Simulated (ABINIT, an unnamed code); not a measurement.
# Cs: heat capacity C_V against temperature, fitted and tested on a withheld row

System: Cs, 1 Cs in the cell, space group Im-3m. Cell as run: a = 5.332, b = 5.332, c = 5.332 Å, angles 109.5, 109.5, 109.5°, 1 atoms.

Method: DFT PBE, scalar-relativistic, plane waves, PseudoDojo norm-conserving pseudopotentials (ABINIT 10.8.3). Settings shared by all rows: cutoff 19 Ha, 8×8×8 k-mesh, nonlocal form Legendre, Gaussian occupations, smearing width 0.01 Ha, 4×4×4 q-mesh, DOS mesh 10×10×10. These meshes don't fix the electron-phonon coupling of Cs (Im-3m): λ on the q mesh runs from 0.15 to 0.26 with the way of summing, weak coupling throughout. These are harmonic frequencies at zero temperature: anharmonic shifts and linewidths and thermal expansion are left out. Spin-orbit coupling is left out, which can matter for the heavy elements here. The cutoff lies under the value recommended for these files.

Harmonic thermodynamic functions per atom, summed over the density of states scaled to three modes an atom; melting is ignored.

Results; the value marked ? is withheld:

```tsv
temperature (K)	heat capacity C_V (J/mol-atom/K)
0	0.00
50	24.01
100	24.70
200	?
300	24.92
400	24.93
500	24.93
600	24.94
700	24.94
800	24.94
900	24.94
1000	24.94
```

Fit the rows given and predict the heat capacity C_V at temperature = 200 K.

**Law.** At high temperature the harmonic heat capacity approaches 3R as C_V = 3R (1 − Θ²/20T² + b/T⁴), a parabola in 1/T², with Θ the second-moment Debye temperature. Only rows above 0.85 × 3R are used. In symbols, C_V = c0 + c1 w + c2 w², w = 10⁴/T², with heat capacity C_V in J/mol-atom/K.

**Fit.** Least squares on 10 rows gives c0 = 24.9442, c1 = -0.24721 and c2 = 0.003414.

```tsv
temperature (K)	w	computed	fit	computed − fit
50	4	24.01	24.010	0.000
100	1	24.70	24.700	0.000
300	0.11111	24.92	24.917	0.003
400	0.0625	24.93	24.929	0.001
500	0.04	24.93	24.934	-0.004
600	0.027778	24.94	24.937	0.003
700	0.020408	24.94	24.939	0.001
800	0.015625	24.94	24.940	0.000
900	0.012346	24.94	24.941	-0.001
1000	0.01	24.94	24.942	-0.002
```

The intercept, 24.94, stands against 3R = 24.94 J/(mol K). From the linear term, Θ = √(−20 × 10⁴ c1 / c0) = 44.5 K.

**Prediction.** At temperature = 200 K, w = 0.25, so the law predicts 24.883 J/mol-atom/K. The computed value is 24.88 J/mol-atom/K, within one unit of its last digit of the prediction. The row lies between fitted rows, so this is an interpolation. The miss is of the size of the rounding of the printed values.

Wall times in the study that this comes from, which may hold more runs than are used here (ABINIT, PBE, Cs, 1 atom, k-mesh 8×8×8, cutoff 19 Ha), on shared hosts:

| run | q-mesh | hardware | wall time |
| --- | --- | --- | --- |
| single point | – | 4 MPI ranks of Intel Xeon at 2.70GHz | 12 s |
| phonons by linear response | 4×4×4 | 4 MPI ranks of Intel Xeon at 2.70GHz | 30 min |
| phonon density of states | 4×4×4 | 1 thread of Intel Xeon at 2.70GHz | 0.72 s |

Each time is that of one step. Some steps read the files of earlier runs, which need not all be listed here.

[Host names and launcher messages were left out of these logs when they were recorded.]

[Logs are printed without paths, hosts, clocks, repeated set-up lines and the standing remarks that a program may print on its own settings, such as how far it seeks lower states.]

[Hosts, paths, dates, database ids (printed as entryN), source tags and the programs' standing remarks are cut or masked in the printed files.]
